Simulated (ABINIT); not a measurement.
# Zero-point renormalisation of the gap of BP (scaled on purpose to 1.04 of the tabulated volume) by perturbation theory

Wanted: Fan–Migdal and Debye–Waller terms at the band edges of BP (scaled on purpose to 1.04 of the tabulated volume), and their convergence with the wavevector mesh.

Program: ABINIT 10.8.3. Level of theory: DFT LDA, scalar-relativistic, plane waves, PseudoDojo norm-conserving pseudopotentials. Results are calculated unless marked as measured.

## 1. The starting structure

It takes space group F-43m (No. 216, cubic). The conventional cell has a = 4.598 Å, b = 4.598 Å, c = 4.598 Å, α = 90.00°, β = 90.00°, γ = 90.00°. Nearest to B lie 4 P at 1.99 Å. P has 4 B at 1.99 Å nearest. Farther neighbours are not listed.

## 2. Ground state

The ground state, with its potential written out for the Sternheimer part of the self-energy.

Contents of gs.abi:

```
# ground state
tolvrs 1.0d-16
prtden 1
prtwf 1

# basis, mesh and filling
ecut 38.0
ngkpt 8 8 8
nshiftk 1
shiftk 0.0 0.0 0.0
istwfk *1
occopt 1
nband 4
nstep 100
diemac 9.0
prtebands 0
prtgsr 0

# cell and atoms
acell 3*1.0 Angstrom
rprim 
    -2.298858687 0.0 2.298858687
    0.0 2.298858687 2.298858687
    -2.298858687 2.298858687 0.0
ntypat 2
znucl 5 15
natom 2
typat 1 2
xred 
    0.0 0.0 0.0
    0.25 0.25 0.25
pp_dirpath "./pseudo"
pseudos "B.upf, P.upf"

prtpot 1
```

Command:

```console
OMP_NUM_THREADS=1 mpirun -n 4 abinit gs.abi > gs.log
```

Numbers of over 12 decimals in the logs are rounded to 6 here.

The log of the run:

```text
- input  file    -> gs.abi
- output file    -> gs.abo
- root for input  files -> gsi
- root for output files -> gso

 Symmetries : space group F-4 3 m (#216); Bravais cF (face-center cubic)
================================================================================
 Values of the parameters that define the memory need of the present run
     intxc =       0    ionmov =       0      iscf =       7    lmnmax =       6
     lnmax =       6     mgfft =      36  mpssoang =       3    mqgrid =    3001
[...]
0.04688    0.09375    0.04688    0.02344    0.01172
           xangst      0.0000000000E+00  0.0000000000E+00  0.0000000000E+00
[...]
xcart      0.0000000000E+00  0.0000000000E+00  0.0000000000E+00
                      -2.1721066603E+00  2.1721066603E+00  2.1721066603E+00
             xred      0.0000000000E+00  0.0000000000E+00  0.0000000000E+00
                       2.5000000000E-01  2.5000000000E-01  2.5000000000E-01
            znucl        5.00000   15.00000

================================================================================
[key lines of the parts left out:]
pressure_GPa:  -1.1148E+01
```

It took 13 s on 4 MPI ranks of Intel Xeon at 2.70GHz, shared host; peak memory 0.08 GiB.

This step gave:

```yaml
free_energy: -270.5799 eV
volume_per_atom: 12.15 Å³
pressure: -11.15 GPa
```

The run ends at a pressure of -11.15 GPa.

## 3. Linear response on the coarse mesh

Phonons and first-order potentials on the 4×4×4 mesh, with the field response for the long-range dipole terms.

Contents of dfpt.abi:

```
ndtset 9

# common to the responses
getwfk_filepath "gso_WFK"
nqpt 1
kptopt 3
rfphon 1
rfatpol 1 2
rfdir 1 1 1
tolvrs 1.0d-08
prtpot 1
prtwf 0
prepgkk 0

# d/dk
qpt1 0.0 0.0 0.0
kptopt1 2
rfphon1 0
rfelfd1 2
iscf1 -3
tolvrs1 0.0
tolwfr1 1.0d-18
prtwf1 1
prtpot1 0

# zone centre: displacements and field
qpt2 0.0 0.0 0.0
kptopt2 2
rfelfd2 3
getddk2 1

# the other wavevectors
qpt3 0.25 0.0 0.0
qpt4 0.5 0.0 0.0
qpt5 0.25 0.25 0.0
qpt6 0.5 0.25 0.0
qpt7 -0.25 0.25 0.0
qpt8 0.5 0.5 0.0
qpt9 -0.25 0.5 0.25
getwfq_filepath3 "gso_WFK"
getwfq_filepath4 "gso_WFK"
getwfq_filepath5 "gso_WFK"
getwfq_filepath6 "gso_WFK"
getwfq_filepath7 "gso_WFK"
getwfq_filepath8 "gso_WFK"
getwfq_filepath9 "gso_WFK"

# basis, mesh and filling
ecut 38.0
ngkpt 8 8 8
nshiftk 1
shiftk 0.0 0.0 0.0
istwfk *1
occopt 1
nband 4
nstep 100
diemac 9.0
prtebands 0
prtgsr 0

# cell and atoms
acell 3*1.0 Angstrom
rprim 
    -2.298858687 0.0 2.298858687
    0.0 2.298858687 2.298858687
    -2.298858687 2.298858687 0.0
ntypat 2
znucl 5 15
natom 2
typat 1 2
xred 
    0.0 0.0 0.0
    0.25 0.25 0.25
pp_dirpath "./pseudo"
pseudos "B.upf, P.upf"
```

Command:

```console
OMP_NUM_THREADS=1 mpirun -n 4 abinit dfpt.abi > dfpt.log
```

The log of the run:

```text
- input  file    -> dfpt.abi
- output file    -> dfpt.abo
- root for input  files -> dfpti
- root for output files -> dfpto

 DATASET    1 : space group F-4 3 m (#216); Bravais cF (face-center cubic)
================================================================================
 Values of the parameters that define the memory need for DATASET  1 (RF).
     intxc =       0      iscf =      -3    lmnmax =       6     lnmax =       6
     mgfft =      36  mpssoang =       3    mqgrid =    3001     natom =       2
[...]
[...]
                       outvars : Printing only first  50 k-points.
           xangst      0.0000000000E+00  0.0000000000E+00  0.0000000000E+00
[...]
xcart      0.0000000000E+00  0.0000000000E+00  0.0000000000E+00
                      -2.1721066603E+00  2.1721066603E+00  2.1721066603E+00
             xred      0.0000000000E+00  0.0000000000E+00  0.0000000000E+00
                       2.5000000000E-01  2.5000000000E-01  2.5000000000E-01
            znucl        5.00000   15.00000

================================================================================
```

It took 23 min on 4 MPI ranks; peak memory 0.14 GiB.

ε∞:

```
9.51 0.00 0.00
0.00 9.51 0.00
0.00 0.00 9.51
```

The ε∞ is isotropic, 9.51.

## 4. Bands for the sum, k-mesh 4×4×4

The sum over wavevectors needs wavefunctions at k + q, with a few empty bands.

Contents of nscf4_14.abi:

```
# bands on the mesh of the sum
iscf -2
getden_filepath "gso_DEN"
tolwfr 1.0d-16
nbdbuf 4
prtwf 1

# basis, mesh and filling
ecut 38.0
ngkpt 4 4 4
nshiftk 1
shiftk 0.0 0.0 0.0
istwfk *1
occopt 1
nband 18
nstep 100
diemac 9.0
prtebands 0
prtgsr 0

# cell and atoms
acell 3*1.0 Angstrom
rprim 
    -2.298858687 0.0 2.298858687
    0.0 2.298858687 2.298858687
    -2.298858687 2.298858687 0.0
ntypat 2
znucl 5 15
natom 2
typat 1 2
xred 
    0.0 0.0 0.0
    0.25 0.25 0.25
pp_dirpath "./pseudo"
pseudos "B.upf, P.upf"
```

Command:

```console
OMP_NUM_THREADS=1 mpirun -n 4 abinit nscf4_14.abi > nscf4_14.log
```

The log of the run:

```text
- input  file    -> nscf4_14.abi
- output file    -> nscf4_14.abo
- root for input  files -> nscf4_14i
- root for output files -> nscf4_14o

 Symmetries : space group F-4 3 m (#216); Bravais cF (face-center cubic)
================================================================================
 Values of the parameters that define the memory need of the present run
     intxc =       0    ionmov =       0      iscf =      -2    lmnmax =       6
     lnmax =       6     mgfft =      36  mpssoang =       3    mqgrid =    3001
[...]
typat      1  2
              wtk        0.01563    0.12500    0.06250    0.09375    0.37500    0.18750
                         0.04688    0.09375
           xangst      0.0000000000E+00  0.0000000000E+00  0.0000000000E+00
[...]
xcart      0.0000000000E+00  0.0000000000E+00  0.0000000000E+00
                      -2.1721066603E+00  2.1721066603E+00  2.1721066603E+00
             xred      0.0000000000E+00  0.0000000000E+00  0.0000000000E+00
                       2.5000000000E-01  2.5000000000E-01  2.5000000000E-01
            znucl        5.00000   15.00000

================================================================================
```

Elapsed: 5.5 s, on 4 MPI ranks; peak memory 0.07 GiB.

This step gave:

```
gap on the mesh of this run : 1.385 eV
```

## 5. The electron–phonon self-energy, k-mesh 4×4×4, fine mesh 4×4×4

The Fan–Migdal and Debye–Waller terms at the band edges. High empty bands enter by the Sternheimer equation, and the divergence of polar coupling at the zone centre is integrated analytically.

Contents of eph_q4.abi:

```
# electron-phonon self-energy
optdriver 7
eph_task 4
getddb_filepath "merged_DDB"
getdvdb_filepath "merged_DVDB"
getwfk_filepath "nscf4_14o_WFK"
getpot_filepath "gso_POT"
ddb_ngqpt 4 4 4
eph_ngqpt_fine 4 4 4
eph_stern 1
eph_intmeth 1
zcut 0.01 eV
tmesh 0.0 100.0 9
gw_qprange 0
symsigma 1
eph_frohl_ntheta 12
nfreqsp 241
freqspmax 2.4 eV
prtphdos 0
mixprec 1
boxcutmin 1.1
tolwfr 1.0d-14

# basis, mesh and filling
ecut 38.0
ngkpt 4 4 4
nshiftk 1
shiftk 0.0 0.0 0.0
istwfk *1
occopt 1
nband 14
nstep 100
diemac 9.0
prtebands 0
prtgsr 0

# cell and atoms
acell 3*1.0 Angstrom
rprim 
    -2.298858687 0.0 2.298858687
    0.0 2.298858687 2.298858687
    -2.298858687 2.298858687 0.0
ntypat 2
znucl 5 15
natom 2
typat 1 2
xred 
    0.0 0.0 0.0
    0.25 0.25 0.25
pp_dirpath "./pseudo"
pseudos "B.upf, P.upf"
```

Contents of mrgddb.in:

```
merged_DDB
merged
8
dfpto_DS2_DDB
dfpto_DS3_DDB
dfpto_DS4_DDB
dfpto_DS5_DDB
dfpto_DS6_DDB
dfpto_DS7_DDB
dfpto_DS8_DDB
dfpto_DS9_DDB
```

Contents of mrgdv.in:

```
merged_DVDB
merged
28
dfpto_DS2_POT1
dfpto_DS2_POT4
dfpto_DS3_POT1
dfpto_DS3_POT2
dfpto_DS3_POT4
dfpto_DS3_POT5
dfpto_DS4_POT1
dfpto_DS4_POT2
dfpto_DS4_POT4
dfpto_DS4_POT5
dfpto_DS5_POT1
dfpto_DS5_POT4
dfpto_DS6_POT1
dfpto_DS6_POT2
dfpto_DS6_POT3
dfpto_DS6_POT4
dfpto_DS6_POT5
dfpto_DS6_POT6
dfpto_DS7_POT1
dfpto_DS7_POT3
dfpto_DS7_POT4
dfpto_DS7_POT6
dfpto_DS8_POT1
dfpto_DS8_POT4
dfpto_DS9_POT1
dfpto_DS9_POT2
dfpto_DS9_POT4
dfpto_DS9_POT5
```

Command:

```console
OMP_NUM_THREADS=1 mpirun -n 4 abinit eph_q4.abi > eph_q4.log
```

The log of the run:

```text
- input  file    -> eph_q4.abi
- output file    -> eph_q4.abo
- root for input  files -> eph_q4i
- root for output files -> eph_q4o

 Symmetries : space group F-4 3 m (#216); Bravais cF (face-center cubic)
================================================================================
 Values of the parameters that define the memory need of the present run
     intxc =       0    ionmov =       0      iscf =       7    lmnmax =       6
     lnmax =       6     mgfft =      20  mpssoang =       3    mqgrid =    3001
[...]
tolwfr      1.00000000E-14
            tmesh      0.00000000E+00  1.00000000E+02  9.00000000E+00
            typat      1  2
           xangst      0.0000000000E+00  0.0000000000E+00  0.0000000000E+00
[...]
xcart      0.0000000000E+00  0.0000000000E+00  0.0000000000E+00
                      -2.1721066603E+00  2.1721066603E+00  2.1721066603E+00
             xred      0.0000000000E+00  0.0000000000E+00  0.0000000000E+00
                       2.5000000000E-01  2.5000000000E-01  2.5000000000E-01
             zcut      3.67493222E-04 Hartree
            znucl        5.00000   15.00000

================================================================================
```

It took 5.7 s on 4 MPI ranks; peak memory 0.09 GiB; 22 s of CPU time.

Bands 1 to 4 are filled. Self energy, by row:

| T (K) | k1 | k2 | k3 | band | E_KS (eV) | E_QP (eV) | E_QP - E_KS (eV) | Re Sigma(E_KS) (eV) | Im Sigma(E_KS) (eV) | Z | Fan-Migdal (eV) | Debye-Waller (eV) |
| --- | --- | --- | --- | --- | --- | --- | --- | --- | --- | --- | --- | --- |
| 0 | 0 | 0 | 0 | 2 | 6.805 | 6.839 | 0.033 | 0.053 | 0 | 0.634 | -0.71 | 0.762 |
| 0 | 0 | 0 | 0 | 3 | 6.805 | 6.839 | 0.033 | 0.053 | 0 | 0.634 | -0.71 | 0.762 |
| 0 | 0 | 0 | 0 | 4 | 6.805 | 6.839 | 0.033 | 0.053 | 0 | 0.634 | -0.71 | 0.762 |
| 0 | 0 | 0 | 0 | 5 | 10.13 | 10.1 | -0.033 | -0.047 | -0.002 | 0.717 | -0.529 | 0.482 |
| 0 | 0 | 0 | 0 | 6 | 10.13 | 10.1 | -0.033 | -0.047 | -0.002 | 0.717 | -0.529 | 0.482 |
| 0 | 0 | 0 | 0 | 7 | 10.13 | 10.1 | -0.033 | -0.047 | -0.002 | 0.717 | -0.529 | 0.482 |
| 300 | 0 | 0 | 0 | 2 | 6.805 | 6.841 | 0.036 | 0.058 | -0.001 | 0.618 | -0.971 | 1.029 |
| 300 | 0 | 0 | 0 | 3 | 6.805 | 6.841 | 0.036 | 0.058 | -0.001 | 0.618 | -0.971 | 1.029 |
| 300 | 0 | 0 | 0 | 4 | 6.805 | 6.841 | 0.036 | 0.058 | -0.001 | 0.618 | -0.971 | 1.029 |
| 300 | 0 | 0 | 0 | 5 | 10.13 | 10.1 | -0.036 | -0.052 | -0.002 | 0.694 | -0.721 | 0.669 |
| 300 | 0 | 0 | 0 | 6 | 10.13 | 10.1 | -0.036 | -0.052 | -0.002 | 0.694 | -0.721 | 0.669 |
| 300 | 0 | 0 | 0 | 7 | 10.13 | 10.1 | -0.036 | -0.052 | -0.002 | 0.694 | -0.721 | 0.669 |
| 600 | 0 | 0 | 0 | 2 | 6.805 | 6.85 | 0.045 | 0.082 | -0.001 | 0.548 | -1.56 | 1.641 |
| 600 | 0 | 0 | 0 | 3 | 6.805 | 6.85 | 0.045 | 0.082 | -0.001 | 0.548 | -1.56 | 1.641 |
| 600 | 0 | 0 | 0 | 4 | 6.805 | 6.85 | 0.045 | 0.082 | -0.001 | 0.548 | -1.56 | 1.641 |
| 600 | 0 | 0 | 0 | 5 | 10.13 | 10.09 | -0.046 | -0.075 | -0.003 | 0.612 | -1.16 | 1.084 |
| 600 | 0 | 0 | 0 | 6 | 10.13 | 10.09 | -0.046 | -0.075 | -0.003 | 0.612 | -1.16 | 1.084 |
| 600 | 0 | 0 | 0 | 7 | 10.13 | 10.09 | -0.046 | -0.075 | -0.003 | 0.612 | -1.16 | 1.084 |
| 0 | 0.5 | 0.5 | 0 | 3 | 2.841 | 2.841 | 0 | 0.001 | -0.002 | 0.804 | -0.499 | 0.5 |
| 0 | 0.5 | 0.5 | 0 | 4 | 2.841 | 2.841 | 0 | 0.001 | -0.002 | 0.804 | -0.499 | 0.5 |
| 0 | 0.5 | 0.5 | 0 | 5 | 8.19 | 8.14 | -0.05 | -0.071 | -0.004 | 0.712 | -0.161 | 0.09 |
| 300 | 0.5 | 0.5 | 0 | 3 | 2.841 | 2.847 | 0.006 | 0.008 | -0.003 | 0.781 | -0.669 | 0.677 |
| 300 | 0.5 | 0.5 | 0 | 4 | 2.841 | 2.847 | 0.006 | 0.008 | -0.003 | 0.781 | -0.669 | 0.677 |
| 300 | 0.5 | 0.5 | 0 | 5 | 8.19 | 8.136 | -0.054 | -0.08 | -0.005 | 0.67 | -0.217 | 0.137 |
| 600 | 0.5 | 0.5 | 0 | 3 | 2.841 | 2.854 | 0.013 | 0.018 | -0.004 | 0.712 | -1.065 | 1.083 |
| 600 | 0.5 | 0.5 | 0 | 4 | 2.841 | 2.854 | 0.013 | 0.018 | -0.004 | 0.712 | -1.065 | 1.083 |
| 600 | 0.5 | 0.5 | 0 | 5 | 8.19 | 8.128 | -0.062 | -0.109 | -0.008 | 0.563 | -0.342 | 0.233 |

Non-adiabatic Allen-Heine-Cardona theory, fixed cell. The shift of the fundamental gap, on the mass shell by temperature:

| temperature (K) | shift of the fundamental gap, on the mass shell (meV) |
| --- | --- |
| 0 | -124 |
| 100 | -124 |
| 200 | -128 |
| 300 | -138 |
| 400 | -154 |
| 500 | -172 |
| 600 | -191 |
| 700 | -212 |
| 800 | -233 |

## 6. The electron–phonon self-energy, k-mesh 8×8×8, fine mesh 8×8×8

A denser mesh for the sum, with the potentials interpolated from the coarse one.

eph_q8.abi, as its differences from eph_q4.abi of step 5:

```diff
@@ -5,6 +5,6 @@
 getdvdb_filepath "merged_DVDB"
-getwfk_filepath "nscf4_14o_WFK"
+getwfk_filepath "nscf8_14o_WFK"
 getpot_filepath "gso_POT"
 ddb_ngqpt 4 4 4
-eph_ngqpt_fine 4 4 4
+eph_ngqpt_fine 8 8 8
 eph_stern 1
@@ -25,3 +25,3 @@
 ecut 38.0
-ngkpt 4 4 4
+ngkpt 8 8 8
 nshiftk 1
```

Command:

```console
OMP_NUM_THREADS=1 mpirun -n 4 abinit eph_q8.abi > eph_q8.log
```

The log of the run:

```text
- input  file    -> eph_q8.abi
- output file    -> eph_q8.abo
- root for input  files -> eph_q8i
- root for output files -> eph_q8o

 Symmetries : space group F-4 3 m (#216); Bravais cF (face-center cubic)
================================================================================
 Values of the parameters that define the memory need of the present run
     intxc =       0    ionmov =       0      iscf =       7    lmnmax =       6
     lnmax =       6     mgfft =      20  mpssoang =       3    mqgrid =    3001
[...]
tolwfr      1.00000000E-14
            tmesh      0.00000000E+00  1.00000000E+02  9.00000000E+00
            typat      1  2
           xangst      0.0000000000E+00  0.0000000000E+00  0.0000000000E+00
[...]
xcart      0.0000000000E+00  0.0000000000E+00  0.0000000000E+00
                      -2.1721066603E+00  2.1721066603E+00  2.1721066603E+00
             xred      0.0000000000E+00  0.0000000000E+00  0.0000000000E+00
                       2.5000000000E-01  2.5000000000E-01  2.5000000000E-01
             zcut      3.67493222E-04 Hartree
            znucl        5.00000   15.00000

================================================================================
```

Elapsed: 18 s, on 4 MPI ranks; peak memory 0.1 GiB; 72 s of CPU time.

Bands 1 to 4 are filled; E_QP and Z are left blank where the level sits near a pole and the linearised equation fails. Self energy, by row:

| T (K) | k1 | k2 | k3 | band | E_KS (eV) | E_QP (eV) | E_QP - E_KS (eV) | Re Sigma(E_KS) (eV) | Im Sigma(E_KS) (eV) | Z | Fan-Migdal (eV) | Debye-Waller (eV) |
| --- | --- | --- | --- | --- | --- | --- | --- | --- | --- | --- | --- | --- |
| 0 | 0 | 0 | 0 | 2 | 6.805 | 6.855 | 0.05 | 0.056 | -0.001 | 0.888 | -0.722 | 0.778 |
| 0 | 0 | 0 | 0 | 3 | 6.805 | 6.855 | 0.05 | 0.056 | -0.001 | 0.888 | -0.722 | 0.778 |
| 0 | 0 | 0 | 0 | 4 | 6.805 | 6.855 | 0.05 | 0.056 | -0.001 | 0.888 | -0.722 | 0.778 |
| 0 | 0 | 0 | 0 | 5 | 10.13 | - | - | -0.046 | -0.125 | - | -0.538 | 0.493 |
| 0 | 0 | 0 | 0 | 6 | 10.13 | - | - | -0.046 | -0.125 | - | -0.538 | 0.493 |
| 0 | 0 | 0 | 0 | 7 | 10.13 | - | - | -0.046 | -0.125 | - | -0.538 | 0.493 |
| 300 | 0 | 0 | 0 | 2 | 6.805 | 6.861 | 0.056 | 0.064 | -0.001 | 0.873 | -1.028 | 1.092 |
| 300 | 0 | 0 | 0 | 3 | 6.805 | 6.861 | 0.056 | 0.064 | -0.001 | 0.873 | -1.028 | 1.092 |
| 300 | 0 | 0 | 0 | 4 | 6.805 | 6.861 | 0.056 | 0.064 | -0.001 | 0.873 | -1.028 | 1.092 |
| 300 | 0 | 0 | 0 | 5 | 10.13 | - | - | -0.064 | -0.145 | - | -0.776 | 0.712 |
| 300 | 0 | 0 | 0 | 6 | 10.13 | - | - | -0.064 | -0.145 | - | -0.776 | 0.712 |
| 300 | 0 | 0 | 0 | 7 | 10.13 | - | - | -0.064 | -0.145 | - | -0.776 | 0.712 |
| 600 | 0 | 0 | 0 | 2 | 6.805 | 6.882 | 0.077 | 0.093 | -0.001 | 0.826 | -1.672 | 1.765 |
| 600 | 0 | 0 | 0 | 3 | 6.805 | 6.882 | 0.077 | 0.093 | -0.001 | 0.826 | -1.672 | 1.765 |
| 600 | 0 | 0 | 0 | 4 | 6.805 | 6.882 | 0.077 | 0.093 | -0.001 | 0.826 | -1.672 | 1.765 |
| 600 | 0 | 0 | 0 | 5 | 10.13 | - | - | -0.121 | -0.216 | - | -1.29 | 1.168 |
| 600 | 0 | 0 | 0 | 6 | 10.13 | - | - | -0.121 | -0.216 | - | -1.29 | 1.168 |
| 600 | 0 | 0 | 0 | 7 | 10.13 | - | - | -0.121 | -0.216 | - | -1.29 | 1.168 |
| 0 | 0.375 | 0.375 | 0 | 3 | 3.183 | - | - | 0.047 | -0.106 | - | -0.475 | 0.522 |
| 0 | 0.375 | 0.375 | 0 | 4 | 3.183 | - | - | 0.047 | -0.106 | - | -0.475 | 0.522 |
| 0 | 0.375 | 0.375 | 0 | 5 | 8.073 | 8.024 | -0.049 | -0.055 | -0.001 | 0.905 | -0.304 | 0.249 |
| 300 | 0.375 | 0.375 | 0 | 3 | 3.183 | - | - | 0.051 | -0.126 | - | -0.685 | 0.736 |
| 300 | 0.375 | 0.375 | 0 | 4 | 3.183 | - | - | 0.051 | -0.126 | - | -0.685 | 0.736 |
| 300 | 0.375 | 0.375 | 0 | 5 | 8.073 | 8.018 | -0.056 | -0.063 | -0.001 | 0.881 | -0.428 | 0.365 |
| 600 | 0.375 | 0.375 | 0 | 3 | 3.183 | - | - | 0.055 | -0.187 | - | -1.138 | 1.193 |
| 600 | 0.375 | 0.375 | 0 | 4 | 3.183 | - | - | 0.055 | -0.187 | - | -1.138 | 1.193 |
| 600 | 0.375 | 0.375 | 0 | 5 | 8.073 | 7.999 | -0.074 | -0.091 | -0.002 | 0.818 | -0.693 | 0.602 |

Non-adiabatic Allen-Heine-Cardona theory, fixed cell. Table of shift of the fundamental gap, on the mass shell by temperature:

| temperature (K) | shift of the fundamental gap, on the mass shell (meV) |
| --- | --- |
| 0 | -111 |
| 100 | -112 |
| 200 | -116 |
| 300 | -127 |
| 400 | -143 |
| 500 | -162 |
| 600 | -184 |
| 700 | -205 |
| 800 | -229 |

On the mass shell the zero-point shift moves by +13 meV from the mesh before. The band edge has moved to another point of the mesh, so part of the change comes from another state.

[end of part 1 of 2]

[Launcher and loader lines and one remark on files are left out of these logs.]

[Logs are printed without paths, hosts, clocks, repeated set-up lines and the standing remarks that a program may print on its own settings, such as how far it seeks lower states.]

[Hosts, paths, dates, database ids (printed as entryN), source tags and the programs' standing remarks are cut or masked in the printed files.]
